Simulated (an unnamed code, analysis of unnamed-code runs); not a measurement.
# MgH2 (P4_2/mnm): V_H, q = 0

How does the lattice of MgH2 (P4_2/mnm) respond to V_H at charge 0, and which states lie at the filling edge? The model is a cell of 72 host atoms with 1 H taken out.

Program: the unnamed code. Level of theory: plane-wave PAW DFT, LDA; relaxation and single points of a defect supercell. Results are calculated unless marked as measured.

## (1) Starting point

The cell holds 71 atoms: 24 Mg and 47 H. Its edges and angles: a = 8.858 Å, b = 8.858 Å, c = 8.919 Å, α = 90.0°, β = 90.0°, γ = 90.0°. It derives from MgH2 (space group P4_2/mnm). Nearest the centre at fractional (0.402, 0.598, 0.500): Mg25 at 1.91 Å, Mg61 at 1.93 Å, Mg67 at 1.93 Å, H47 at 2.45 Å, H34 at 2.71 Å, H28 at 2.71 Å, H32 at 2.71 Å, H27 at 2.71 Å.

Coordinates:

```xyz
71
Lattice="8.8582 0.0000 0.0000 0.0000 8.8582 0.0000 0.0000 0.0000 8.9195" Properties=species:S:1:pos:R:3 pbc="T T T"
Mg    2.2146    2.2146    1.4866
Mg    0.0000    0.0000    0.0000
H     3.0810    3.0810    0.0000
H     3.5627    0.8664    1.4866
H     1.3482    1.3482    0.0000
H     0.8664    3.5627    1.4866
Mg    2.2146    2.2146    4.4597
Mg    0.0000    0.0000    2.9732
H     3.0810    3.0810    2.9732
H     3.5627    0.8664    4.4597
H     1.3482    1.3482    2.9732
H     0.8664    3.5627    4.4597
Mg    2.2146    2.2146    7.4329
Mg    0.0000    0.0000    5.9463
H     3.0810    3.0810    5.9463
H     3.5627    0.8664    7.4329
H     1.3482    1.3482    5.9463
H     0.8664    3.5627    7.4329
Mg    2.2146    6.6437    1.4866
Mg    0.0000    4.4291    0.0000
H     3.0810    7.5101    0.0000
H     3.5627    5.2955    1.4866
H     1.3482    5.7773    0.0000
H     0.8664    7.9919    1.4866
Mg    2.2146    6.6437    4.4597
Mg    0.0000    4.4291    2.9732
H     3.0810    7.5101    2.9732
H     1.3482    5.7773    2.9732
H     0.8664    7.9919    4.4597
Mg    2.2146    6.6437    7.4329
Mg    0.0000    4.4291    5.9463
H     3.0810    7.5101    5.9463
H     3.5627    5.2955    7.4329
H     1.3482    5.7773    5.9463
H     0.8664    7.9919    7.4329
Mg    6.6437    2.2146    1.4866
Mg    4.4291    0.0000    0.0000
H     7.5101    3.0810    0.0000
H     7.9919    0.8664    1.4866
H     5.7773    1.3482    0.0000
H     5.2955    3.5627    1.4866
Mg    6.6437    2.2146    4.4597
Mg    4.4291    0.0000    2.9732
H     7.5101    3.0810    2.9732
H     7.9919    0.8664    4.4597
H     5.7773    1.3482    2.9732
H     5.2955    3.5627    4.4597
Mg    6.6437    2.2146    7.4329
Mg    4.4291    0.0000    5.9463
H     7.5101    3.0810    5.9463
H     7.9919    0.8664    7.4329
H     5.7773    1.3482    5.9463
H     5.2955    3.5627    7.4329
Mg    6.6437    6.6437    1.4866
Mg    4.4291    4.4291    0.0000
H     7.5101    7.5101    0.0000
H     7.9919    5.2955    1.4866
H     5.7773    5.7773    0.0000
H     5.2955    7.9919    1.4866
Mg    6.6437    6.6437    4.4597
Mg    4.4291    4.4291    2.9732
H     7.5101    7.5101    2.9732
H     7.9919    5.2955    4.4597
H     5.7773    5.7773    2.9732
H     5.2955    7.9919    4.4597
Mg    6.6437    6.6437    7.4329
Mg    4.4291    4.4291    5.9463
H     7.5101    7.5101    5.9463
H     7.9919    5.2955    7.4329
H     5.7773    5.7773    5.9463
H     5.2955    7.9919    7.4329
```

Known beforehand: the electronic dielectric constant, (4.16, 4.16, 4.21), and the static one, (11.89, 11.89, 8.50), from a response run on this crystal (DFPT, PBEsol) at that run's own cell.

The cell's shortest repeat is 8.9 Å.

The run is spin-polarised, with the moment locked to 1 μB.

## (2) Relaxing the atoms, LDA

Each atom starts 0.05 Å or so off its site in a random direction: a symmetric start keeps its symmetry, and would miss off-centre moves and Jahn–Teller distortions. Forces are taken at the zone centre alone. The electron count is odd, so at least one spin is unpaired; this run locks the moment at 1 μB.

Input file q0_M1.relax_smeared/input.yaml:

```yaml
crystal:
  lattice:
    - [4.42912451, 0.0, 0.0]
    - [0.0, 4.42912451, 0.0]
    - [0.0, 0.0, 2.9731592]
  atoms:
    - { symbol: Mg, position: [0.5, 0.5, 0.5] }
    - { symbol: Mg, position: [0.0, 0.0, 0.0] }
    - { symbol: H, position: [0.69561272, 0.69561272, 0.0] }
    - { symbol: H, position: [0.80438728, 0.19561272, 0.5] }
    - { symbol: H, position: [0.30438728, 0.30438728, 0.0] }
    - { symbol: H, position: [0.19561272, 0.80438728, 0.5] }
  supercell: [2, 2, 3]
  defects: [{ vacancy: 27 }]
basis:
  ecutwfc: 420
  xc_grid: 2
hamiltonian:
  xc: lda
kpoints:
  mp_grid: { grid: [1, 1, 1] }
magnetization:
  spin_polarized: true
  initial_magnetization: 1
  spin_locking: { lock_magnetization: hard }
scf:
  occupations: { method: fermi_dirac, width: 0.01 }
  max_iter: 60
output:
  forces: true
  charged_corrections: { epsilon: [4.16, 4.16, 4.21], static_epsilon: [11.89, 11.89, 8.5] }
relax:
  f_tol: 0.01
  max_steps: 80
  random_displacement: { amplitude: 0.05, seed: 7 }
checkpoint:
  write: "../q0_M1.relax_smeared.run"
  compress: false
  write_wavefunctions: true
  write_every: 100000
```

Launch:

```console
> dft run input.yaml --threads 4 --pin off --max-ram 7536MiB --backend cpu --events-out ev --progress --plain --runs-dir out
```

Numbers of over 12 decimals in the logs are rounded to 6 here.

The program printed:

```text
[... repeated set-up lines and file paths are left out, and long positions are rounded to six places ...]
Engine: dft, aarch64-unknown-linux-gnu
Pseudopotentials: kind: paw
Pseudopotential: Mg, paw, valence charge 10, recommended cutoff 420 eV (normal), Mg.paw
Pseudopotential: H, paw, valence charge 1, recommended cutoff 420 eV (normal), H.paw
Functional definition: SPW92
  exchange = slater_x
  correlation = pw_c
Crystal: 71 atoms, lattice volume = 699.899 Å³
Basis set: ecut = 420 eV, 13653 PW (Γ), exchange–correlation on 120×120×120 points (8 copies of the dense FFT grid, shifted against one another)
Bands: 215, of which v1, the nominal top of the filled ones, is band 144 counted from 1 (143 counted from 0)
Symmetry: 1 space group operations
k-points: 1
Non-local potential: Mg, projectors of the file, l = 0: 3, l = 1: 2, l = 2: 1
Non-local potential: H, projectors of the file, l = 0: 2, l = 1: 1
PAW form: soft (Blöchl's): semilocal exchange-correlation on the pseudo side does not see the compensation charge
PAW frozen core: Mg, regenerated for the run's functional, and the local potential with it (the file was generated under x = pbe(κ = 0.804, μ = 0.219515), c = pbe(β = 0.066725))
PAW one-centre angular grid: Mg, 110 points (default); XC on 64 Gauss nodes
PAW one-centre angular grid: H, 110 points (default); XC on 64 Gauss nodes
Initial density: superposition of atomic densities (chi_scale 0.1, normalization cell, long waves kept (reshape's long-wave potential 0.02 eV rms))
Starting moments: Σ|m| = 1 μB on 71 of 71 sites
Initial wavefunctions: pseudopotential atomic-orbital guess
Functional: x = slater, c = lda
SCF iter   1: F=—  HF=-46400.196654 eV  |F-HF|=—  |Δ(HF+E_count)|=         —  Δρ=4.05e-2 (↑4.04e-2 ↓4.05e-2)  dr2=4.02e1  dr2_m=5.12e-2  M=1.000 μB ∫|m|=1.021 μB  β_m=0.30  ethr=3.10e-3  ⟨swp⟩=6.0  Hψ=1708  notcnv=0  defer=30
preconditioner: auto → Resta (q_TF=auto, 2.352 Å⁻¹)  ε∞=2.7  [insulator: Δε(μ)=1.333 eV  Ē_g=10.590 eV  σ=0.010 eV  W_gap=1.00  n_scr=170 (ndim 8)  ℏωp=13.7 eV  f_vac=0.000  D(μ)=0.00/eV (n_scr^D=0)  ε∞_Penn≈2.7]
spin=Collinear: Resta preconditioning applied to the charge; magnetization (m = ρ↑ − ρ↓) channel mixes plain (no charge-response kernel on spin).
SCF iter   2: F=—  HF=-46391.681475 eV  |F-HF|=—  |Δ(HF+E_count)|=    8.52e0  Δρ=2.71e-2 (↑2.70e-2 ↓2.71e-2)  dr2=1.90e1  dr2_m=2.94e-2  M=1.000 μB ∫|m|=1.017 μB  β_m=0.62  ethr=3.10e-3  ⟨swp⟩=2.0  Hψ=547  notcnv=0  defer=129
SCF iter   3: F=—  HF=-46384.259661 eV  |F-HF|=—  |Δ(HF+E_count)|=    7.42e0  Δρ=2.60e-3 (↑2.60e-3 ↓2.52e-3)  dr2=1.03e-1  dr2_m=5.09e-4  M=1.000 μB ∫|m|=1.023 μB  β_m=0.66  ethr=3.10e-3  ⟨swp⟩=6.5  Hψ=424  notcnv=0  defer=129
SCF iter   4: F=—  HF=-46384.282270 eV  |F-HF|=—  |Δ(HF+E_count)|=   2.26e-2  Δρ=1.03e-3 (↑1.03e-3 ↓9.93e-4)  dr2=1.18e-2  dr2_m=4.86e-5  M=1.000 μB ∫|m|=1.026 μB  β_m=0.80  ethr=3.59e-5  ⟨swp⟩=5.0  Hψ=755  notcnv=0  defer=133
SCF iter   5: F=—  HF=-46384.286432 eV  |F-HF|=—  |Δ(HF+E_count)|=   4.16e-3  Δρ=7.73e-5 (↑7.04e-5 ↓7.73e-5)  dr2=1.33e-4  dr2_m=2.74e-7  M=1.000 μB ∫|m|=1.027 μB  β_m=0.90  ethr=4.12e-6  ⟨swp⟩=3.5  Hψ=410  notcnv=0  defer=133
SCF iter   6: F=—  HF=-46384.286386 eV  |F-HF|=—  |Δ(HF+E_count)|=   4.65e-5  Δρ=1.49e-5 (↑1.46e-5 ↓1.49e-5)  dr2=5.81e-6  dr2_m=3.88e-8  M=1.000 μB ∫|m|=1.026 μB  β_m=0.95  ethr=4.62e-8  ⟨swp⟩=2.0  Hψ=463  notcnv=0  defer=133
SCF iter   7: F=-46384.286386 eV  HF=-46384.286386 eV  |F-HF|=2.08e-7  |Δ(HF+E_count)|=   3.06e-7  Δρ=2.88e-6 (↑2.83e-6 ↓2.88e-6)  dr2=3.17e-7  dr2_m=1.48e-10  M=1.000 μB ∫|m|=1.026 μB  ethr=8.71e-10  ⟨swp⟩=3.5  Hψ=1013  notcnv=0
SCF 1 converged in 7 iterations: F = -46384.286386 eV  dr2 = 3.17e-7
  greatest PAW one-centre occupation: 1.000 electrons in one spin orbital (limit 2), on the Mg atom at site 12 (counted from 0), in its partial waves of l = 1
relax step   1: F+E_penalty+E_count = -46384.28638580 eV  Δ(F+E_penalty+E_count) = +0.000e0 eV  max|allowed force component| = 6.292e-1 eV/Å  Δτ_max = 0.0000 Å  (7 SCF iters, dr2 threshold 2.50e-6 eV, accepted)
[... the SCF cycles and remarks between the steps are left out from here to the last step ...]
relax step   2: F+E_penalty+E_count = -46384.59955347 eV  Δ(F+E_penalty+E_count) = -3.132e-1 eV  max|allowed force component| = 3.097e-1 eV/Å  Δτ_max = 0.1193 Å  (5 SCF iters, dr2 threshold 2.47e-5 eV, accepted)
relax step   3: F+E_penalty+E_count = -46384.75144200 eV  Δ(F+E_penalty+E_count) = -1.519e-1 eV  max|allowed force component| = 1.395e-2 eV/Å  Δτ_max = 0.0676 Å  (5 SCF iters, dr2 threshold 5.99e-6 eV, accepted)
relax step   4: F+E_penalty+E_count = -46384.75144215 eV  Δ(F+E_penalty+E_count) = -1.536e-7 eV  max|allowed force component| = 1.401e-2 eV/Å  Δτ_max = 0.0000 Å  (3 SCF iters, accepted)
SCF iter   1: F=—  HF=-46384.752246 eV  |F-HF|=—  |Δ(HF+E_count)|=         —  Δρ=2.09e-4 (↑2.09e-4 ↓2.05e-4)  dr2=8.76e-4  dr2_m=1.23e-6  M=1.000 μB ∫|m|=1.026 μB  β_m=0.30  ethr=3.27e-6  ⟨swp⟩=6.0  Hψ=1024  notcnv=0  defer=128
SCF iter   2: F=—  HF=-46384.752114 eV  |F-HF|=—  |Δ(HF+E_count)|=   1.32e-4  Δρ=1.48e-4 (↑1.48e-4 ↓1.46e-4)  dr2=4.52e-4  dr2_m=6.60e-7  M=1.000 μB ∫|m|=1.026 μB  β_m=0.65  ethr=3.05e-7  ⟨swp⟩=1.0  Hψ=496  notcnv=0  defer=128
SCF iter   3: F=—  HF=-46384.751985 eV  |F-HF|=—  |Δ(HF+E_count)|=   1.29e-4  Δρ=8.12e-6 (↑8.12e-6 ↓7.73e-6)  dr2=1.73e-6  dr2_m=6.36e-9  M=1.000 μB ∫|m|=1.026 μB  β_m=0.80  ethr=1.57e-7  ⟨swp⟩=2.0  Hψ=397  notcnv=0  defer=128
SCF iter   4: F=—  HF=-46384.751973 eV  |F-HF|=—  |Δ(HF+E_count)|=   1.20e-5  Δρ=2.28e-6 (↑2.21e-6 ↓2.28e-6)  dr2=1.31e-7  dr2_m=1.55e-10  M=1.000 μB ∫|m|=1.026 μB  β_m=0.90  ethr=3.48e-11  ⟨swp⟩=4.0  Hψ=1245  notcnv=0
SCF iter   5: F=-46384.751973 eV  HF=-46384.751973 eV  |F-HF|=9.46e-11  |Δ(HF+E_count)|=   1.00e-9  Δρ=2.87e-7 (↑2.70e-7 ↓2.87e-7)  dr2=1.83e-9  dr2_m=2.23e-11  M=1.000 μB ∫|m|=1.026 μB  ethr=3.48e-11  ⟨swp⟩=3.0  Hψ=962  notcnv=0
SCF 5 converged in 5 iterations: F = -46384.751973 eV  dr2 = 1.83e-9
relax step   5: F+E_penalty+E_count = -46384.75197309 eV  Δ(F+E_penalty+E_count) = -5.309e-4 eV  max|allowed force component| = 1.582e-3 eV/Å  Δτ_max = 0.0058 Å  (5 SCF iters, accepted)
NSCF: frozen V_eff on 1 k-points
the search or the solves at the SCF's close may have found levels that the self-consistency loop had missed (the run counts none). By its estimate they hold under 1e-12 electrons; where the run keeps them, the occupations were computed again with them
the band table was solved once a step of the walk had ended and its energy, with any forces and stress, was formed, with the checks that follow a solve (1985 applications of the Hamiltonian). They found nothing against the state; [...]
SCF converged after 5 iterations
Magnetization: 1.0000 μB (144.0000 up, 143.0000 down)
Absolute magnetization: 1.0266 μB (∫|ρ↑−ρ↓|, with the PAW one-centre terms)
Spin contamination: 0.0011 ħ² per cell (⟨S²⟩ above its minimum at these occupations)
Per-site moments (μB) at R_I (Å): [(0.000919455, 0.786242), (0.000498526, 0.785455), (0.0020706, 0.788495), [... 68 left out ...]
Free energy (F): -46384.751973 eV
Harris-Foulkes:  -46384.751973 eV  (|F-HF|=9.46e-11)
Internal energy: -46384.751973 eV  (E = F + TS)
E sigma→0 (E₀):  -46384.751973 eV
Fermi energy:    4.813707 (↑ 5.437330, ↓ 3.437111) eV
--- Per-component energies (eV) ---
  E_band       = -8922.678338
  E_kinetic    = 2486.438506
  E_local      = -40940.247400  (includes V_loc(G=0)·N_el)
  E_nonlocal   = 2367.936308
  E_hartree    = 14661.099520
  E_xc         = -1118.837507
  E_vxc        = -1457.182559  (∫ρ·V_xc dr)
  E_paw        = -6524.940158  (= ΣΔE_a)
  E_vpaw       = -701.763787  (= ΣTr[D̂ρ^β])
  E_aug_tail   = -0.058410  (compensation charges beyond the density's cutoff)
  E_ewald      = -17319.754336
  E_core_change = 3.611504  (= ΣΔE_core)
  E_smearing   = -0.000000  (= −TS)
  E_closure    = 0.000000  (closes the sum)
  Σ components = -46384.751973   (vs F -46384.751973, Δ=0.00e0)
--- Forces (eV/Å), atoms counted from 1 ---
  atom   1  Mg     0.00012965     0.00051157     0.00042421
  atom   2  Mg     0.00024353    -0.00021615     0.00014027
  [... 6 atoms left out ...]
  atom   9  H     -0.00051075    -0.00117187    -0.00049445
  [... 15 atoms left out ...]
  atom  25  Mg     0.00134705    -0.00158174    -0.00028674
  [... 2 atoms left out ...]
  atom  28  H     -0.00026506    -0.00031387    -0.00015198
  [... 3 atoms left out ...]
  atom  32  H     -0.00004770     0.00027793    -0.00002216
  [... 1 atom left out ...]
  atom  34  H     -0.00019626     0.00043814     0.00006275
  [... 12 atoms left out ...]
  atom  47  H      0.00090781    -0.00096539     0.00024627
  [... 13 atoms left out ...]
  atom  61  Mg    -0.00077543     0.00073126     0.00147405
  [... 2 atoms left out ...]
  atom  64  H      0.00082845     0.00033180    -0.00018199
  [... 2 atoms left out ...]
  atom  67  Mg    -0.00042366     0.00020358    -0.00122117
  [... 2 atoms left out ...]
  atom  70  H      0.00022695     0.00028847     0.00064779
  [... 1 atom left out ...]
  max |Σ_I F_I| component: 7.45e-6 eV/Å
--- Band table (eV) ---
  k-point 0 ↑: bands = ["-70.9026", "-70.8664", "-70.8651", "-70.8059", [... 207 left out ...] "13.9268", "13.9350", "13.9389", "13.9457"]
  k-point 0 ↓: bands = ["-70.8832", "-70.8469", "-70.8456", "-70.8028", [... 207 left out ...] "13.9513", "13.9591", "13.9895", "13.9918"]
--- Relaxed structure (5 steps of the walk, 5 accepted, 0 SCFs on fresh bases) ---
  F+E_penalty+E_count = -46384.75197309 eV   max|allowed force component| = 1.582e-3 eV/Å
  atoms:
    - { symbol: Mg, position: [0.249727, 0.249036, 0.166474] }
    - { symbol: Mg, position: [0.000700, -0.000864, -5.5222233651053164e-5] }
    [... 6 atoms left out ...]
    - { symbol: H, position: [0.346957, 0.348272, 0.332906] }
    [... 15 atoms left out ...]
    - { symbol: Mg, position: [0.251213, 0.748625, 0.499961] }
    [... 2 atoms left out ...]
    - { symbol: H, position: [0.153437, 0.650729, 0.333687] }
    [... 3 atoms left out ...]
    - { symbol: H, position: [0.349145, 0.846390, 0.666223] }
    [... 1 atom left out ...]
    - { symbol: H, position: [0.153438, 0.650703, 0.666228] }
    [... 12 atoms left out ...]
    - { symbol: H, position: [0.596380, 0.403490, 0.499942] }
    [... 13 atoms left out ...]
    - { symbol: Mg, position: [0.500454, 0.499400, 0.331638] }
    [... 2 atoms left out ...]
    - { symbol: H, position: [0.651564, 0.652910, 0.332894] }
    [... 2 atoms left out ...]
    - { symbol: Mg, position: [0.500416, 0.499437, 0.668217] }
    [... 2 atoms left out ...]
    - { symbol: H, position: [0.651607, 0.652884, 0.666962] }
    [... 1 atom left out ...]
```

Elapsed: 26 s, on 4 threads of Arm Neoverse V1, shared host; peak memory 1 GiB.

Relaxation path:

| step | energy less that of the first step (eV) | largest force component (eV/Å) |
| --- | --- | --- |
| 1 | 0.0000 | 0.6292 |
| 2 | -0.3132 | 0.3097 |
| 3 | -0.4651 | 0.0140 |
| 4 | -0.4651 | 0.0140 |
| 5 | -0.4656 | 0.0016 |

The atoms that moved most (Å, from the sites as typed, ahead of the random displacement, the mean shift of all atoms taken out):

| atom | dx | dy | dz | length |
| --- | --- | --- | --- | --- |
| H65 | 0.010 | 0.020 | 0.000 | 0.022 |
| H12 | -0.020 | -0.009 | 0.000 | 0.022 |
| H47 | -0.015 | 0.015 | 0.000 | 0.021 |
| Mg61 | 0.002 | -0.002 | -0.015 | 0.015 |
| Mg67 | 0.001 | -0.001 | 0.014 | 0.014 |
| H3 | 0.006 | -0.013 | 0.000 | 0.014 |
| H32 | 0.009 | -0.009 | -0.003 | 0.013 |
| H64 | -0.008 | 0.010 | -0.003 | 0.013 |

The largest force component ends at 0.0016 eV/Å, within the tolerance of 0.01 eV/Å. The energy fell by 0.47 eV, counted from the randomly displaced start.

The atoms nearest to the centre after the run:

| atom | distance (Å) |
| --- | --- |
| Mg25 | 1.890 |
| Mg67 | 1.941 |
| Mg61 | 1.942 |
| H47 | 2.433 |
| H32 | 2.696 |
| H27 | 2.696 |
| H34 | 2.697 |
| H28 | 2.697 |
| H70 | 2.709 |
| H64 | 2.709 |
| H15 | 2.710 |
| H9 | 2.710 |

[end of part 1 of 2]

[Logs are printed without paths, hosts, clocks, repeated set-up lines and the standing remarks that a program may print on its own settings, such as how far it seeks lower states.]

[Hosts, paths, dates, database ids (printed as entryN), source tags and the programs' standing remarks are cut or masked in the printed files.]

[A defect's name tells the site on which it was built; relaxed atoms can leave that site.]

[For some hosts the program warned that the k-mesh of the response run may be too coarse for force constants and the static dielectric constant; such warnings are not shown here.]
